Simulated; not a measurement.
**LaBiS2O (P4/nmm): spin-orbit coupling beyond the local functionals**

How far does spin-orbit coupling move the gap of LaBiS2O (P4/nmm)?

Main program and level: unnamed code; density functionals with and without spin-orbit coupling, plane waves, PAW.

### Step 1. The structure

Symmetry: P4/nmm, No. 129, tetragonal system. Conventional cell: a = 4.065 Å, b = 4.065 Å, c = 13.861 Å, α = 90.00°, β = 90.00°, γ = 90.00°. La has 4 O at 2.38 Å and 4 S at 3.20 Å nearest. Bi has 5 S at 2.48 to 2.89 Å nearest. Nearest to S lie 4 Bi at 2.89 Å. Nearest to S lie 1 Bi at 2.48 Å and 4 La at 3.20 Å. Nearest to O lie 4 La at 2.38 Å. Farther neighbours and most contacts between anions are not listed.

Coordinates:

```cif
data_structure
_symmetry_space_group_name_H-M 'P4/nmm:1'
_symmetry_Int_Tables_number 129
_cell_length_a 4.0646
_cell_length_b 4.0646
_cell_length_c 13.8614
_cell_angle_alpha 90.000
_cell_angle_beta 90.000
_cell_angle_gamma 90.000
_cell_volume 229.00
loop_
_atom_site_label
_atom_site_type_symbol
_atom_site_symmetry_multiplicity
_atom_site_Wyckoff_symbol
_atom_site_fract_x
_atom_site_fract_y
_atom_site_fract_z
_atom_site_occupancy
La1 La 2 c 0.50000 0.00000 0.58924 1
Bi1 Bi 2 c 0.00000 0.50000 0.87006 1
S1 S 2 c 0.50000 0.00000 0.88843 1
S2 S 2 c 0.00000 0.50000 0.69097 1
O1 O 2 b 0.00000 0.00000 0.50000 1
```

Geometry: measured lattice cell, ions relaxed with r2SCAN; the structure entry is the Materials Project's. The runs that relaxed it are not among those shown. Spin-orbit coupling is left out unless a step names it.

### Step 2. HSE06, 4×4×2 mesh

This step: DFT, HSE06, plane waves, PAW; PAW set soft_1.

The input, input.yaml:

```yaml
crystal:
  lattice:
    - [4.0646, 0.0, 0.0]
    - [0.0, 4.0646, 0.0]
    - [0.0, 0.0, 13.8614]
  atoms:
    - { symbol: La, position: [0.5, 0.0, 0.5892440202] }
    - { symbol: La, position: [0.0, 0.5, 0.4107559798] }
    - { symbol: Bi, position: [0.0, 0.5, 0.8700576921] }
    - { symbol: Bi, position: [0.5, 0.0, 0.1299423079] }
    - { symbol: S, position: [0.5, 0.0, 0.8884349997] }
    - { symbol: S, position: [0.0, 0.5, 0.1115650003] }
    - { symbol: S, position: [0.0, 0.5, 0.6909721575] }
    - { symbol: S, position: [0.5, 0.0, 0.3090278425] }
    - { symbol: O, position: [0.0, 0.0, 0.5] }
    - { symbol: O, position: [0.5, 0.5, 0.5] }
kpoints:
  mp_grid: { grid: [4, 4, 2] }
  band_path:
    path:
      - [0.0, 0.0, 0.0]
      - [0.0, 0.5, 0.0]
      - [0.5, 0.5, 0.0]
      - [0.0, 0.0, 0.5]
      - [0.0, 0.5, 0.5]
      - [0.5, 0.5, 0.5]
      - [0.0, 0.45, 0.0]
    npoints: 1
hamiltonian:
  xc: hse06
  pseudopotentials: { kind: paw, paw: { folder: soft_1 } }
scf:
  occupations: { method: fixed }
  n_extra_bands: 7
output:
  eigenvalues: true
```

The run is started by

```console
$ dft run input.yaml --threads 3 --pin off --max-ram 92160MiB --backend cuda --events-out ev --progress --plain --runs-dir out --devices 1 --max-vram 13GiB
```

Numbers of over 12 decimals in the logs are rounded to 6 here.

The log of the run:

```text
scf.n_extra_bands = 7 over 44 filled bands (N_el = 88.0): the run solves 51 bands
GPUs: using 1 of 1 available (devices: 1).
Engine: dft, x86_64-unknown-linux-gnu
Pseudopotentials: kind: paw
Pseudopotential: La, paw, valence charge 11, recommended cutoff 420 eV (normal), soft_1/La.paw
Pseudopotential: Bi, paw, valence charge 15, recommended cutoff 420 eV (normal), soft_1/Bi.paw
Pseudopotential: S, paw, valence charge 6, recommended cutoff 420 eV (normal), soft_1/S.paw
Pseudopotential: O, paw, valence charge 6, recommended cutoff 420 eV (normal), soft_1/O.paw
Functional definition: HSE06
  parameter a = 0.25
  parameter omega = 0.11/bohr
  exchange = pbe_x - a*pbe_x_sr(omega) + a*exact_x_sr(omega)
  correlation = pbe_c
davidson cushion auto → on  (no smearing: the cushion is to keep the highest requested band from converging to the state above it; pin scf.eigensolver.cushion to override)
device memory: the entry about to start is reckoned to put 3.0 GiB on a device that reports 56.9 GiB free (of which the cap on the GPU budget leaves the run 13.0 GiB)
GPU FFT provider: cuFFT
GPU libraries: cuBLAS 13.8.2, cuFFT 12.4.0, cuSOLVER 12.3.4
Crystal: 10 atoms, lattice volume = 229.004 Å³
Basis set: ecut = 420 eV, 4479 PW (Γ)
Bands: 51, of which v1, the nominal top of the filled ones, is band 44 counted from 1 (43 counted from 0)
Symmetry: 16 space group operations
Space group: P4/nmm (ITA 129), of the structure as read, at distance tolerance 6.1e-5 Å
k-points: 12 of 32
Non-local potential: La, projectors of the file, l = 0: 3, l = 1: 2, l = 2: 2, l = 3: 3
Non-local potential: Bi, projectors of the file, l = 0: 2, l = 1: 2, l = 2: 2, l = 3: 1
Non-local potential: S, projectors of the file, l = 0: 2, l = 1: 2, l = 2: 1
Non-local potential: O, projectors of the file, l = 0: 2, l = 1: 2, l = 2: 1
PAW form: soft (Blöchl's): semilocal exchange-correlation on the pseudo side does not see the compensation charge
PAW frozen core: La, regenerated for the run's functional, and the local potential with it (the file was generated under x = pbe(κ = 0.804, μ = 0.219515), c = pbe(β = 0.066725))
PAW frozen core: Bi, regenerated for the run's functional, and the local potential with it (the file was generated under x = pbe(κ = 0.804, μ = 0.219515), c = pbe(β = 0.066725))
PAW frozen core: S, regenerated for the run's functional, and the local potential with it (the file was generated under x = pbe(κ = 0.804, μ = 0.219515), c = pbe(β = 0.066725))
PAW frozen core: O, regenerated for the run's functional, and the local potential with it (the file was generated under x = pbe(κ = 0.804, μ = 0.219515), c = pbe(β = 0.066725))
PAW one-centre angular grid: La, 590 points (default); XC on 64 Gauss nodes
PAW one-centre angular grid: Bi, 590 points (default); XC on 64 Gauss nodes
[...]
preconditioner: auto → none  [insulator: Δε(μ)=1.363 eV  Ē_g=11.291 eV  n_scr=50 (ndim 8)  ℏωp=19.2 eV  f_vac=0.002]
iter 2 solved again at ethr=9.28e-10 eV; its pass at ethr=2.38e-8 eV (dr2=8.17e-7 eV) is discarded
SCF iter   2: F=—  HF=-42072.791492 eV  |F-HF|=—  |Δ(HF+E_count)|=   1.52e-6  Δρ=2.29e-5  dr2=1.39e-6  ethr=9.28e-10  ⟨swp⟩=4.0  Hψ=3632  notcnv=0  defer=2
SCF iter   3: F=—  HF=-42072.791496 eV  |F-HF|=—  |Δ(HF+E_count)|=   4.02e-6  Δρ=1.13e-5  dr2=3.90e-7  ethr=9.28e-10  ⟨swp⟩=7.6  Hψ=2412  notcnv=0  defer=49
SCF iter   4: F=—  HF=-42072.791496 eV  |F-HF|=—  |Δ(HF+E_count)|=   6.93e-8  Δρ=3.72e-6  dr2=1.36e-7  ethr=4.10e-10  ⟨swp⟩=6.6  Hψ=1741  notcnv=0  defer=7
SCF iter   5: F=-42072.791496 eV  HF=-42072.791496 eV  |F-HF|=5.81e-9  |Δ(HF+E_count)|=   2.18e-8  Δρ=9.97e-7  dr2=1.30e-8  ethr=1.21e-10  ⟨swp⟩=4.7  Hψ=1568  notcnv=0  defer=3
SCF 3 converged in 5 iterations: F = -42072.791496 eV  dr2 = 1.30e-8
hybrid outer 2: dexx = +4.303e-6 eV, tail = 7.14e-8 eV, Δε = 8.06e-3 eV (about 2.16e-4 eV left of the loop's levels)
the search or the solves at the SCF's close seem to have found levels that the self-consistency loop had missed (the run counts 4). By its estimate they hold under 1e-12 electrons; where the run keeps them, the occupations were computed again with them
device memory: the entry about to start is reckoned to put 1.2 GiB on a device that reports 60.2 GiB free (of which the cap on the GPU budget leaves the run 13.0 GiB)
NSCF: frozen V_eff on 7 k-points
hybrid SCF converged: 2 outer / 12 inner (+12 warm-up), last move |dexx| = 4.30e-6 eV, tail = 7.14e-8 eV
Stability not checked: this state was not tested for a lower state beside it, because the functional holds exact exchange (a hybrid, or Hartree-Fock), whose exchange loop this test does not read (fock_operator; see scf.lower_state_search)
Free energy (F): -42072.791496 eV
Frozen-core exchange: fock
Harris-Foulkes:  -42072.791496 eV  (|F-HF|=5.81e-9)
Internal energy: -42072.791496 eV  (E = F + TS)
E sigma→0 (E₀):  -42072.791496 eV
Fermi energy:    7.543136 eV
--- Per-component energies (eV) ---
  E_band       = -443.037282
  E_kinetic    = 1634.274797
  E_local      = -5094.743264  (includes V_loc(G=0)·N_el)
  E_nonlocal   = 1226.575588
  E_hartree    = 1925.000263
  E_xc         = -879.462872
  E_vxc        = -858.615325  (∫ρ·V_xc dr)
  E_exx        = -197.968459  (= α·E_x^exact, valence–valence)
  E_paw        = -34946.574676  (= ΣΔE_a)
  E_vpaw       = -804.592264  (= ΣTr[D̂ρ^β])
  E_aug_tail   = 0.001932  (compensation charges beyond the density's cutoff)
  E_ewald      = -5739.432719
  E_core_change = -0.462086  (= ΣΔE_core)
  E_smearing   = -0.000000  (= −TS)
  E_closure    = -0.000000  (closes the sum)
  Σ components = -42072.791496   (vs F -42072.791496, Δ=7.28e-12)
--- Band table (eV; the first three rows and the last of 12) ---
  k-point 0: bands = [... 40 lower, 6.7873, 6.7873, 7.2026, 7.2026, 12.0660, 12.1503, 12.2841, 12.8781, ... 3 higher]
  k-point 1: bands = [... 40 lower, 6.8141, 7.1122, 7.1858, 7.1858, 11.9271, 12.1310, 12.1846, 12.5208, ... 3 higher]
  k-point 2: bands = [... 40 lower, 6.5956, 6.6968, 6.9882, 7.1452, 10.6631, 11.0716, 11.1134, 11.4044, ... 3 higher]
  k-point 11: bands = [... 40 lower, 5.9725, 5.9725, 6.3919, 6.3919, 12.2156, 12.2156, 13.0439, 13.0439, ... 3 higher]
```

Elapsed: 41 s, on 1 × NVIDIA H100 80GB HBM3 (shared by 6 runs) with 3 threads of AMD EPYC 7R13 (Zen 3), shared host; peak memory 1.7 GiB.

This step gave:

- gap: 1.337 eV
- valence top at: k = (0.000, 0.450, 0.000)
- conduction bottom at: X
- least direct gap: 1.359 eV
- exact-exchange fraction: 0.25

The gap is indirect, with the least direct gap 0.02 eV higher.

### Step 3. HSE06+SOC, 4×4×2 mesh

Spin-orbit coupling can split or shift the edges; a non-collinear run measures by how much.

This step: DFT, HSE06 with spin-orbit coupling, plane waves, PAW; PAW set soft_1.

Edit input.yaml of step 2 so:

```diff
@@ -30,6 +30,9 @@
   xc: hse06
-  pseudopotentials: { kind: paw, paw: { folder: soft_1 } }
+  pseudopotentials: { kind: paw_fr, paw: { folder: soft_1 } }
 scf:
   occupations: { method: fixed }
-  n_extra_bands: 7
+  n_extra_bands: 14
+magnetization:
+  noncollinear: true
+  spin_orbit: true
 output:
```

The log of the run:

```text
[...]
GPUs: using 1 of 1 available (devices: 1).
[...]
non-collinear run that drives no moment, with spin-orbit: no starting moment large enough to seed its density (crystal.atoms[].spin), no starting occupations that ask for one, no magnetisation constraint and no magnetic field, so the semilocal B_xc is pinned to zero
[...]
GPU FFT provider: cuFFT
GPU libraries: cuBLAS 13.8.2, cuFFT 12.4.0, cuSOLVER 12.3.4
Crystal: 10 atoms, lattice volume = 229.004 Å³
Basis set: ecut = 420 eV, 4479 PW (Γ)
Bands: 102, of which v1, the nominal top of the filled ones, is band 88 counted from 1 (87 counted from 0)
Symmetry: 16 space group operations + 16 with time reversal
[...]
k-points: 12 of 32
Projection manifold: j_resolved (fully-relativistic pseudo-atomic orbitals)
[...]
GPU buffer pool allocated for 86400 grid points (all kernels)
[...]
SCF iter   1: F=—  HF=-42149.807583 eV  |F-HF|=—  |Δ(HF+E_count)|=         —  Δρ=3.63e-2  dr2=8.96e0  dr2_m=0.00e0 (ungated)  ethr=1.00e-1  |M|=0.00e0 ∫|m|=0.00e0 μB  |m|>n=0.0e0 m-floor=0.0e0 τ_xc=0.0e0  β_m=0.30  ⟨swp⟩=3.0  Hψ=5059  notcnv=0
[...]
SCF iter   9: F=-42148.754101 eV  HF=-42148.754122 eV  |F-HF|=2.03e-5  |Δ(HF+E_count)|=   3.45e-5  Δρ=9.98e-5  dr2=2.91e-5  dr2_m=0.00e0 (ungated)  ethr=2.94e-8  |M|=0.00e0 ∫|m|=0.00e0 μB  |m|>n=0.0e0 m-floor=0.0e0 τ_xc=0.0e0  ⟨swp⟩=7.2  Hψ=8411  notcnv=0  defer=1
SCF 1 stopped early in 9 iterations: F = -42148.754101 eV  dr2 = 2.91e-5
[...]
GPU FFT provider: cuFFT
GPU libraries: cuBLAS 13.8.2, cuFFT 12.4.0, cuSOLVER 12.3.4
Projection manifold: j_resolved (fully-relativistic pseudo-atomic orbitals)
[...]
GPU buffer pool allocated for 86400 grid points (all kernels)
[...]
Frozen-core exchange: fock
SCF iter   1: F=—  HF=-42094.151044 eV  |F-HF|=—  |Δ(HF+E_count)|=         —  Δρ=7.45e-3  dr2=2.30e-1  dr2_m=0.00e0 (ungated)  ethr=3.31e-7  |M|=0.00e0 ∫|m|=0.00e0 μB  |m|>n=0.0e0 m-floor=0.0e0 τ_xc=0.0e0  β_m=0.30  ⟨swp⟩=19.1  Hψ=10100  notcnv=29
[...]
SCF iter   8: F=-42094.118685 eV  HF=-42094.118687 eV  |F-HF|=1.52e-6  |Δ(HF+E_count)|=   7.84e-6  Δρ=1.70e-5  dr2=8.02e-6  dr2_m=0.00e0 (ungated)  ethr=5.86e-8  |M|=0.00e0 ∫|m|=0.00e0 μB  |m|>n=0.0e0 m-floor=0.0e0 τ_xc=0.0e0  ⟨swp⟩=5.7  Hψ=3397  notcnv=0  defer=4
SCF 2 stopped early in 8 iterations: F = -42094.118685 eV  dr2 = 8.02e-6
hybrid outer 1: dexx = +5.045e-2 eV, tail = 2.13e-4 eV
GPU FFT provider: cuFFT
GPU libraries: cuBLAS 13.8.2, cuFFT 12.4.0, cuSOLVER 12.3.4
Projection manifold: j_resolved (fully-relativistic pseudo-atomic orbitals)
GPU buffer pool allocated for 86400 grid points (all kernels)
[...]
Frozen-core exchange: fock
SCF iter   1: F=—  HF=-42094.115852 eV  |F-HF|=—  |Δ(HF+E_count)|=         —  Δρ=7.15e-5  dr2=2.31e-5  dr2_m=0.00e0 (ungated)  ethr=1.21e-6  |M|=0.00e0 ∫|m|=0.00e0 μB  |m|>n=0.0e0 m-floor=0.0e0 τ_xc=0.0e0  β_m=0.30  ⟨swp⟩=9.7  Hψ=3411  notcnv=0
[...]
SCF iter   5: F=—  HF=-42094.115859 eV  |F-HF|=—  |Δ(HF+E_count)|=   4.54e-7  Δρ=5.23e-6  dr2=1.59e-7  dr2_m=0.00e0 (ungated)  ethr=1.99e-10  |M|=0.00e0 ∫|m|=0.00e0 μB  |m|>n=0.0e0 m-floor=0.0e0 τ_xc=0.0e0  β_m=0.49  ⟨swp⟩=4.8  Hψ=6402  notcnv=0  defer=2
eigensolver tolerance schedule: the retry pair's looser diagonalisation over-reported the residual by 0.20 of it (diagonalisation noise at 0.22 of the residual, at the tolerance the schedule requests for it); recorded, not acted on — ethr = c·dr2/N_el stays at c = 1.0e-1
SCF iter   6: F=-42094.115859 eV  HF=-42094.115859 eV  |F-HF|=1.73e-8  |Δ(HF+E_count)|=   3.75e-8  Δρ=2.12e-6  dr2=3.27e-8  dr2_m=0.00e0 (ungated)  ethr=1.66e-10  |M|=0.00e0 ∫|m|=0.00e0 μB  |m|>n=0.0e0 m-floor=0.0e0 τ_xc=0.0e0  ⟨swp⟩=3.6  Hψ=3072  notcnv=0
SCF 3 converged in 6 iterations: F = -42094.115859 eV  dr2 = 3.27e-8
[...]
NSCF: frozen V_eff on 7 k-points
[...]
Magnetization: |M| = 0.0000 μB,  M = (+0.0000, +0.0000, +0.0000) μB
Absolute magnetization: 0.0000 μB (∫|m|)
  site 0: m = (+0.0000, +0.0000, +0.0000) μB, |m| = 0.0000 μB  (R = 0.98 Å)
  site 1: m = (+0.0000, +0.0000, +0.0000) μB, |m| = 0.0000 μB  (R = 0.98 Å)
  site 2: m = (+0.0000, +0.0000, +0.0000) μB, |m| = 0.0000 μB  (R = 1.02 Å)
  site 3: m = (+0.0000, +0.0000, +0.0000) μB, |m| = 0.0000 μB  (R = 1.02 Å)
  site 4: m = (+0.0000, +0.0000, +0.0000) μB, |m| = 0.0000 μB  (R = 1.19 Å)
  site 5: m = (+0.0000, +0.0000, +0.0000) μB, |m| = 0.0000 μB  (R = 1.19 Å)
  site 6: m = (+0.0000, +0.0000, +0.0000) μB, |m| = 0.0000 μB  (R = 1.02 Å)
  site 7: m = (+0.0000, +0.0000, +0.0000) μB, |m| = 0.0000 μB  (R = 1.02 Å)
  site 8: m = (+0.0000, +0.0000, +0.0000) μB, |m| = 0.0000 μB  (R = 0.98 Å)
  site 9: m = (+0.0000, +0.0000, +0.0000) μB, |m| = 0.0000 μB  (R = 0.98 Å)
Free energy (F): -42094.115858 eV
Frozen-core exchange: fock
[...]
Internal energy: -42094.115858 eV  (E = F + TS)
E sigma→0 (E₀):  -42094.115858 eV
Fermi energy:    7.546911 eV
[...]
--- Band table (eV; the first three rows and the last of 12) ---
  k-point 0: bands = [... 84 lower, 7.0310, 7.0310, 7.1424, 7.1424, 11.4042, 11.4042, 11.5832, 11.5832, ... 10 higher]
  k-point 1: bands = [... 84 lower, 7.1057, 7.1057, 7.1241, 7.1241, 11.2873, 11.2873, 11.5038, 11.5038, ... 10 higher]
  k-point 2: bands = [... 84 lower, 6.8767, 6.8767, 7.1316, 7.1316, 10.0263, 10.0263, 10.3922, 10.3922, ... 10 higher]
  k-point 11: bands = [... 84 lower, 6.3958, 6.3958, 6.3958, 6.3958, 11.7981, 11.7981, 11.7981, 11.7981, ... 10 higher]
```

Run time: 8.6 min. Hardware: 1 × NVIDIA H100 80GB HBM3 (shared by 6 runs) with 3 threads; peak memory 3.6 GiB; 21 min of CPU time.

This step gave:

```
gap                     : 0.7478 eV
valence top at          : k = (0.000, 0.450, 0.000)
conduction bottom at    : k = (0.000, 0.450, 0.000)
least direct gap        : 0.7478 eV
exact-exchange fraction : 0.25
```

The gap stands −0.59 eV against HSE06.

### Step 4. Together

Times are wall times on 1 × NVIDIA H100 80GB HBM3 (shared by 6 runs) with 3 threads of AMD EPYC 7R13 (Zen 3), shared host, good to a factor of about two.

```csv
level,gap (eV),with coupling (eV),change (eV),time,with coupling
HSE06,1.34,0.75,−0.59,41 s,8.6 min
```

### Step 5. Summary of results

| Property | Result |
| --- | --- |
| HSE06 | 1.34 eV |
| HSE06+SOC | 0.75 eV |

What this shows: Spin-orbit coupling changes the gap by −0.59 eV and the least direct gap by −0.61 eV.

[Paths, hosts, dates, memory and timing lines, banners, echoed tables and standing remarks are left out of the program output.]

[Logs are printed without paths, hosts, clocks, repeated set-up lines and the standing remarks that a program may print on its own settings, such as how far it seeks lower states.]

[Runs of the session that timed out or met a known fault of the program may be left out.]

[Cells called generated may have been cut or substituted from an entry of the Crystallography Open Database or the Materials Project.]

[Hosts, paths, dates, database ids (printed as entryN), source tags and the programs' standing remarks are cut or masked in the printed files.]
